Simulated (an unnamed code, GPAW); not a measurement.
# CdClF (model structure): second-harmonic generation and kin

Aim: the second-order susceptibility of CdClF (model structure), which has no centre of inversion. The structure is a model built here, which may or may not match a known phase. The cell is first relaxed with the unnamed code.

Calculated with GPAW 26.7.0; DFT, LDA, plane-wave PAW (GPAW data sets), scalar-relativistic, independent-particle second-harmonic generation.

## (1) The starting structure

The cell holds 3 atoms: 1 Cd, 1 Cl and 1 F. Cell: a = 3.636 Å, b = 3.634 Å, c = 28.785 Å, α = 90.0°, β = 90.0°, γ = 89.9°. The Cl of the upper face replaced by F in a single layer of CdCl2. Vacuum lies along c. The height across the vacuum is the one that the program set for its solve, not the one typed.

## (2) Relaxation

The structure was built or cut out here, so it is relaxed before any spectrum is computed.

This step: DFT, LDA, plane-wave PAW, default files, scalar-relativistic, relaxation (unnamed code).

input.yaml

```yaml
crystal:
  lattice:
    - [3.63637127, 0.0, 0.0]
    - [0.0057905, 3.63354319, 0.0]
    - [0.0, 0.0, 18.82076046]
  atoms:
    - { symbol: Cd, position: [0.00858746, 0.49800599, 0.50010689] }
    - { symbol: Cl, position: [0.0, 0.0, 0.4337837] }
    - { symbol: F, position: [0.50758646, 0.51474692, 0.5662163] }
  periodic: [true, true, false]
kpoints:
  mp_grid: { grid: [6, 6, 1] }
scf:
  occupations: { method: fermi_dirac, width: 0.05 }
hamiltonian:
  xc: lda
output:
  forces: true
  stress: true
relax:
  f_tol: 0.02
  max_steps: 50
  cell: {}
```

Launch:

```sh
> dft run input.yaml --threads 1 --pin off --max-ram 4096MiB --backend cpu --events-out ev --progress --plain --runs-dir out
```

Numbers of over 12 decimals in the logs are rounded to 6 here.

What it wrote:

```text
[...]
F+E_penalty+E_count = -9956.94167738 eV   max|allowed force component| = 1.497e-2 eV/Å   (the final SCF, on the basis selected at the relaxed cell)
  cell:  # Å, volume = 414.3092 Å³
    - [3.626774, 0.00318627, 0]
    - [0.008959, 3.968618, 0]
    - [0, 0, 28.784964]
  atoms:
    - { symbol: Cd, position: [0.00861453, 0.505651, 0.330984] }
    - { symbol: Cl, position: [-0.000311228, 0.00485333, 0.282448] }
    - { symbol: F, position: [0.507871, 0.502249, 0.367397] }
[key lines of the parts left out:]
SCF converged after 7 iterations
Free energy (F): -9956.941677 eV
Fermi energy:    -6.267980 eV
P = ½ c Tr σ = 0.0365 N/m
```

Wall time 1.7 min (1 thread of Arm Neoverse V2, shared host); peak memory 0.49 GiB.

With the open boundary the program solves in a cell lengthened to 28.8 Å along the normal; volumes below are of that cell.

The steps of the relaxation:

```
step  energy less that of the first step (eV)  largest force component (eV/Å)  volume (Å³)
   1                                   0.0000                          4.0296       380.33
   2                                  -0.5608                          1.0023       392.89
   3                                  -0.6160                          0.2028       397.23
   4                                  -0.6213                          0.0189       400.54
   5                                  -0.6216                          0.0422       402.54
   6                                  -0.6216                          0.0295       404.66
   7                                  -0.6215                          0.0077       405.24
  8*                                  -0.6377                          0.0087       405.24
   9                                  -0.6386                          0.0227       411.02
  10                                  -0.6379                          0.0150       414.31
 11*                                  -0.6411                          0.0150       414.31
```

Relaxation steps marked * repeat the geometry before them on a plane-wave basis chosen anew for their cell, so energy and pressure can jump there.

| cell as run | before | after | change |
| --- | --- | --- | --- |
| a (Å) | 3.636 | 3.627 | -0.3 % |
| b (Å) | 3.634 | 3.969 | +9.2 % |
| γ (°) | 89.91 | 89.82 | -0.1 % |

The atoms that moved most (Å, along periodic axes as changes of fractional coordinates times the final cell, across vacuum about the mean position):

```csv
atom,dx,dy,dz,length
Cd1,0.000,0.030,0.115,0.119
F3,0.001,-0.050,-0.081,0.095
Cl2,-0.001,0.019,-0.034,0.039
```

The relaxed structure:

```xyz
3
Lattice="3.6268 0.0032 0.0000 0.0090 3.9686 0.0000 0.0000 0.0000 28.7850" Properties=species:S:1:pos:R:3
Cd    0.0358    2.0068    9.5274
Cl   -0.0011    0.0193    8.1303
F     1.8464    1.9949   10.5755
```

The relaxation ends with a largest force component of 0.015 eV/Å.

## (3) Ground state

The self-consistent density comes first; it also tells whether there is a gap, which decides the occupations and the need for a Drude term.

This step: DFT, LDA, plane-wave PAW (GPAW data sets), scalar-relativistic, ground state (GPAW 26.7.0).

The cell differs from the one that the last finished run ended in (c 28.785 → 18.821 Å).

gs.py

```python
from ase import Atoms
from ase.dft.bandgap import bandgap
from gpaw import GPAW, PW, FermiDirac

atoms = Atoms(['Cd', 'Cl', 'F'],
              cell=[[3.626773755800, 0.003186265400, 0.000000000000],
                    [0.008959004400, 3.968617502200, 0.000000000000],
                    [0.000000000000, 0.000000000000, 18.820760460000]],
              scaled_positions=[[0.008614528400, 0.505650545500, 0.509270677800],
                                [0.999688771500, 0.004853327600, 0.435038052500],
                                [0.507870620100, 0.502249036900, 0.564961947500]],
              pbc=[True, True, False])
atoms.calc = GPAW(mode=PW(400), xc='LDA', kpts={'size': (6, 6, 1), 'gamma': True},
                  occupations=FermiDirac(0.05), maxiter=150, txt='gs.txt')
print('energy (eV)', atoms.get_potential_energy())
print('Fermi level (eV)', atoms.calc.get_fermi_level())
print('valence electrons', atoms.calc.get_number_of_electrons())
print('gap (eV)', bandgap(atoms.calc, output=None)[0])
print('direct gap (eV)', bandgap(atoms.calc, direct=True, output=None)[0])
atoms.calc.write('gs.gpw')
```

Launch:

```sh
> OMP_NUM_THREADS=1 python gs.py
```

What it wrote:

```text
__  _  _
 | _ |_)|_||  |
 |__||  | ||/\| - 26.7.0

Versions:
  Python: 3.12.14
  ASE:    3.29.0
  Numpy:  2.5.5
  Scipy:  1.18.1
  Libxc:  7.0.0

Input parameters:
  mode=PW(ecut=400.0),
  kpts=MonkhorstPack(size=(6, 6, 1), gamma=True),
  maxiter=150,
  occupations=Occupations(name='fermi-dirac', width=0.05, fixmagmom=False),
  xc=XC(name='LDA')

Diagonalizing LCAO Hamiltonian
Converting LCAO to pw mode

             F
[...]
|         15 |         1.704 |     0.000 |
|         16 |         2.044 |     0.000 |

Gap: 3.097 eV
Transition (v -> c):
  (s=0, k=3, n=12, [0.00, 0.50, 0.00]) -> (s=0, k=0, n=13, [0.00, 0.00, 0.00])
Direct/indirect transitions are different
Direct gap: 3.173 eV
Transition at: (s=0, k=0, n=12, [0.00, 0.00, 0.00])
vacuum-level: 2.027  # V

--- standard output ---
energy (eV) -9.085891
Fermi level (eV) -4.248252
valence electrons 26.0
gap (eV) 3.096925
direct gap (eV) 3.173355
[key lines of the parts left out:]
Converged in 10 steps
Free energy:      -9.085891
dipole moment: (2.044072, -14.433779, -0.007838)  # |e|*Ang
```

Numbers from this step:

- energy: -9.086 eV
- Fermi energy: -4.248 eV
- gap on the k-mesh: 3.097 eV
- direct gap on the mesh: 3.173 eV
- electrons: 26

There is a gap, 3.10 eV on this mesh (points off the mesh can give less).

## (4) Momentum matrix elements

First the matrix elements, on the mesh without point-group folding.

This step: DFT, LDA, plane-wave PAW (GPAW data sets), scalar-relativistic, bands at fixed density, momentum matrix elements (GPAW 26.7.0).

nlo.py

```python
from ase.dft.bandgap import bandgap
from gpaw import GPAW, FermiDirac
from gpaw.nlopt.matrixel import make_nlodata

calc = GPAW('gs.gpw').fixed_density(kpts={'size': (15, 14, 1), 'gamma': True}, nbands=32, convergence={'bands': 26},
                                    occupations=FermiDirac(0.001), symmetry={'point_group': False, 'time_reversal': True}, txt='nlo.txt')
print('gap (eV)', bandgap(calc, output=None)[0])
print('direct gap (eV)', bandgap(calc, direct=True, output=None)[0])
print('top band over the Fermi level (eV)', min(calc.get_eigenvalues(kpt=k)[25] for k in range(len(calc.get_ibz_k_points()))) - calc.get_fermi_level())
calc.write('nlo.gpw', mode='all')
make_nlodata('nlo.gpw', ni=0, nf=26).write('mml.npz')
```

Launch:

```sh
> OMP_NUM_THREADS=1 python nlo.py
```

What it wrote:

```text
Diagonalizing LCAO Hamiltonian
Converting LCAO to pw mode
convergence criteria:
- Maximum integral of absolute [eigenst]ate change: 4e-08 eV^2 / valence electron
maximum number of iterations: 150

SCF iterations
|iter     |      energy | eigst |  dens |
|iter:   1||             | +2.55 |       |
|iter:   2||             | +1.23 |       |
|iter:   3||             | +0.25 |       |
[...]
|iter:   9||             | -6.25 |       |
|iter:  10||             | -6.97 |       |
|iter:  11||             | -7.54c|       |
SCF steps: 11
  __  _  _
 | _ |_)|_||  |
[...]
Versions:
  Python: 3.12.14
  ASE:    3.29.0
  Numpy:  2.5.5
  Scipy:  1.18.1
  Libxc:  7.0.0

Input parameters:
  mode=PW(ecut=400.0),
  convergence={'bands': 26},
  gpts=array([18, 20, 90]),
  kpts=MonkhorstPack(size=(15, 14, 1), gamma=True),
  maxiter=150,
  nbands=32,
  occupations=Occupations(name='fermi-dirac', width=0.001, fixmagmom=False),
  parallel={},
  symmetry=Symmetry(point_group=False),
  xc=XC(name='LDA')

--- standard output ---
gap (eV) 3.096925
direct gap (eV) 3.173355
top band over the Fermi level (eV) 10.086240
Calculating momentum matrix elements for spin channel 0.
```

## (5) Second-harmonic generation

χ(2) couples two photons to one and vanishes in a crystal with a centre of inversion.

This step: DFT, LDA, plane-wave PAW (GPAW data sets), scalar-relativistic, independent-particle second-harmonic generation (GPAW 26.7.0).

shg.py

```python
import numpy as np
from gpaw.mpi import world
from gpaw.nlopt.basic import NLOData
from gpaw.nlopt.shg import get_shg

nlodata = NLOData.load('mml.npz', comm=world)
w = np.linspace(0.05, 6, 121)
for pol in ['xxx', 'xxy', 'xxz', 'xyy']:
    x = get_shg(nlodata, freqs=w, eta=0.1, pol=pol, eshift=0.5, gauge='lg', out_name=f'shg_{pol}.npy')
    np.savetxt(f'shg_{pol}.txt', np.c_[w, x[1].real * 1e12, x[1].imag * 1e12], fmt='%.5g', header='eV, Re and Im chi(2) in pm/V')
```

Launch:

```sh
> OMP_NUM_THREADS=1 python shg.py
```

What it wrote:

```text

--- standard output ---
Calculating SHG spectrum (in 1 cores).
Calculation in the lg gauge for element xxx.

Calculating SHG spectrum (in 1 cores).
Calculation in the lg gauge for element xxy.

Calculating SHG spectrum (in 1 cores).
Calculation in the lg gauge for element xxz.

Calculating SHG spectrum (in 1 cores).
Calculation in the lg gauge for element xyy.
```

This step gave:

```
largest chi(2) component at low energy : 0.3606 nm pm/V
largest chi(2) at a resonance          : 17.21 nm pm/V
```

Table of |χ(2)(−2ω;ω,ω)| by pump photon energy; values in nm pm/V:

| pump photon energy (eV) | xxx | xxy | xxz | xyy |
| --- | --- | --- | --- | --- |
| 0.5 | 0.0950 | 0.0156 | 0.371 | 0.128 |
| 1.0 | 0.107 | 0.0191 | 0.397 | 0.149 |
| 1.5 | 0.127 | 0.0283 | 0.390 | 0.208 |
| 2.0 | 0.374 | 0.0543 | 1.07 | 0.102 |
| 2.5 | 0.516 | 0.0359 | 4.21 | 0.464 |
| 3.0 | 0.826 | 0.140 | 9.29 | 1.04 |
| 3.5 | 0.741 | 0.231 | 13.3 | 1.21 |
| 4.0 | 0.937 | 0.265 | 13.7 | 1.63 |
| 4.5 | 1.32 | 0.504 | 12.3 | 1.51 |
| 5.0 | 1.17 | 0.535 | 4.51 | 1.75 |
| 5.5 | 0.607 | 0.156 | 7.18 | 2.35 |
| 6.0 | 0.184 | 0.229 | 7.38 | 1.02 |

## (6) Shift current

The shift current is the intrinsic part of the bulk photovoltaic effect.

This step: DFT, LDA, plane-wave PAW (GPAW data sets), scalar-relativistic, independent-particle shift current (GPAW 26.7.0).

shift.py

```python
import numpy as np
from ase.units import Ha
from gpaw.mpi import world
from gpaw.nlopt.basic import NLOData
from gpaw.nlopt.shift import get_shift

nlodata = NLOData.load('mml.npz', comm=world)
w = np.linspace(0.0, 8, 121)
for pol in ['xxx', 'xxy', 'xxz', 'xyy']:
    x = get_shift(nlodata, freqs=w, eta=0.05, pol=pol, eshift=0.5 / Ha, Etol=0.01, out_name=f'shift_{pol}.npy')
    np.savetxt(f'shift_{pol}.txt', np.c_[w, x[1].real * 1e6], fmt='%.5g', header='eV, sigma in uA/V^2')
```

Launch:

```sh
> OMP_NUM_THREADS=1 python shift.py
```

What it wrote:

```text

--- standard output ---
Calculating shift current (in 1 cores).
Calculation for element xxx.

Calculating shift current (in 1 cores).
Calculation for element xxy.

Calculating shift current (in 1 cores).
Calculation for element xxz.

Calculating shift current (in 1 cores).
Calculation for element xyy.
```

Read-outs, printed or worked out from the files:

| Item | Value |
| --- | --- |
| largest shift conductivity in size | 7.542 nm uA/V² |

Shift-current conductivity against photon energy; values in nm uA/V²:

```
photon energy (eV)      xxx       xxy       xxz       xyy
              0.00        0         0         0         0
              0.25  -3.8e-5   -3.5e-5   -1.7e-4    3.7e-5
              0.50  -7.6e-5   -7.2e-5   -3.5e-4    7.4e-5
              0.75  -1.2e-4   -1.1e-4   -5.3e-4    1.1e-4
              1.00  -1.6e-4   -1.5e-4   -7.2e-4    1.5e-4
              1.25  -2.0e-4   -1.9e-4   -9.1e-4    1.8e-4
              1.50  -2.5e-4   -2.4e-4  -0.00111    2.2e-4
              1.75  -3.0e-4   -3.0e-4  -0.00133    2.5e-4
              2.00  -3.6e-4   -3.6e-4  -0.00158    2.8e-4
              2.25  -4.2e-4   -4.3e-4  -0.00185    3.0e-4
              2.50  -4.8e-4   -5.3e-4  -0.00216    3.2e-4
              2.75  -5.4e-4   -6.5e-4  -0.00257    3.1e-4
              3.00  -5.8e-4   -8.1e-4  -0.00316    2.9e-4
              3.25  -4.7e-4  -0.00106  -0.00445    2.3e-4
              3.50   8.0e-4  -0.00157   -0.0108    1.5e-4
              3.75   0.0193  -0.00458   -0.0928   0.00158
              4.00   0.0148  -0.00490   -0.0549   0.00201
              4.25  0.00313   -0.0112   -0.0962  -0.00532
              4.50  -0.0146   0.00502     0.597   -0.0184
              4.75  -0.0303    -0.117     0.365   -0.0674
              5.00  -0.0384    -0.161    -0.230    -0.134
              5.25  -0.0373   -0.0150     0.277   -0.0627
              5.50  -0.0402    -0.128    -0.503    -0.597
              5.75   -0.134     0.202     -1.31    -0.220
              6.00   -0.286     0.113     -1.50     0.150
              6.25   -0.144     0.254   -0.0608     0.186
              6.50   -0.174    0.0985    -0.663     0.245
              6.75   -0.138    0.0199    -0.432     0.223
              7.00   -0.133   -0.0297    -0.424     0.429
              7.25   -0.217   -0.0733    -0.762     0.768
              7.50   -0.104   -0.0998    -0.357     0.424
              7.75   -0.218    -0.709    -0.564      1.96
              8.00   -0.200     -2.48    -0.440    -0.112
```

## (7) Scissors in SHG of 1.5 eV

The gap is opened by hand; the transitions move up and the static response falls.

This step: DFT, LDA, plane-wave PAW (GPAW data sets), scalar-relativistic, independent-particle second-harmonic generation (GPAW 26.7.0).

shg.py

```python
import numpy as np
from gpaw.mpi import world
from gpaw.nlopt.basic import NLOData
from gpaw.nlopt.shg import get_shg

nlodata = NLOData.load('mml.npz', comm=world)
w = np.linspace(0.05, 6, 121)
for pol in ['xxx', 'xxy']:
    x = get_shg(nlodata, freqs=w, eta=0.1, pol=pol, eshift=1.5, gauge='lg', out_name=f'shg_{pol}.npy')
    np.savetxt(f'shg_{pol}.txt', np.c_[w, x[1].real * 1e12, x[1].imag * 1e12], fmt='%.5g', header='eV, Re and Im chi(2) in pm/V')
```

Launch:

```sh
> OMP_NUM_THREADS=1 python shg.py
```

What it wrote:

```text

--- standard output ---
Calculating SHG spectrum (in 1 cores).
Calculation in the lg gauge for element xxx.

Calculating SHG spectrum (in 1 cores).
Calculation in the lg gauge for element xxy.
```

This step gave:

- largest chi(2) component at low energy: 0.06504 nm pm/V
- largest chi(2) at a resonance: 1.367 nm pm/V

|χ(2)(−2ω;ω,ω)| against pump photon energy; values in nm pm/V:

```
pump photon energy (eV)     xxx      xxy
                    0.2  0.0653  0.00953
                    0.4  0.0663  0.00975
                    0.6  0.0679   0.0101
                    0.8  0.0703   0.0107
                    1.0  0.0735   0.0115
                    1.2  0.0777   0.0126
                    1.4  0.0830   0.0140
                    1.6  0.0897   0.0160
                    1.8  0.0978   0.0188
                    2.0   0.106   0.0230
                    2.2   0.112   0.0301
                    2.4   0.216   0.0412
                    2.6   0.349   0.0498
                    2.8   0.412   0.0426
                    3.0   0.414   0.0303
                    3.2   0.494   0.0674
                    3.4   0.618    0.109
                    3.6   0.628    0.139
                    3.8   0.622    0.167
                    4.0   0.559    0.183
                    4.2   0.603    0.145
                    4.4   0.770    0.187
                    4.6   0.945    0.265
                    4.8   0.865    0.417
                    5.0    1.20    0.387
                    5.2    1.19    0.418
                    5.4    1.04    0.543
                    5.6   0.892    0.559
                    5.8   0.960    0.299
                    6.0   0.355    0.259
```

The low-energy χ(2) xxx goes from 0.0914 to 0.0650 nm pm/V.

## (8) Outcome

* largest chi(2) component at low energy (second-harmonic generation, xxz, scissors 0.5 eV): 0.361 nm pm/V
* largest shift conductivity in size (shift current, scissors 0.5 eV): 7.54 nm uA/V²
* largest chi(2) component at low energy (scissors in SHG of 1.5 eV, xxx): 0.0650 nm pm/V

χ(2) at low energy, read on the largest component that both runs hold, moves in “scissors in SHG of 1.5 eV” (-29 %). The largest component at low energy is 0.361 nm pm/V with a scissors shift of 0.5 eV; the highest resonance of the components run reaches 17 nm pm/V on the program's fine grid, a height that hangs on mesh and broadening. Heights and fine structure depend on the k-mesh and the broadening typed. These are independent-particle sums without local fields or excitons; the scissors shift is typed, and χ(2) falls as the gap grows. The scripts print values over the cell's volume; the tables give them times the cell height, 1.88 nm.

[Machine, clock and banner lines and Python warnings are left out of the logs.]

[Logs are printed without paths, hosts, clocks, repeated set-up lines and the standing remarks that a program may print on its own settings, such as how far it seeks lower states.]

[Hosts, paths, dates, database ids (printed as entryN), source tags and the programs' standing remarks are cut or masked in the printed files.]
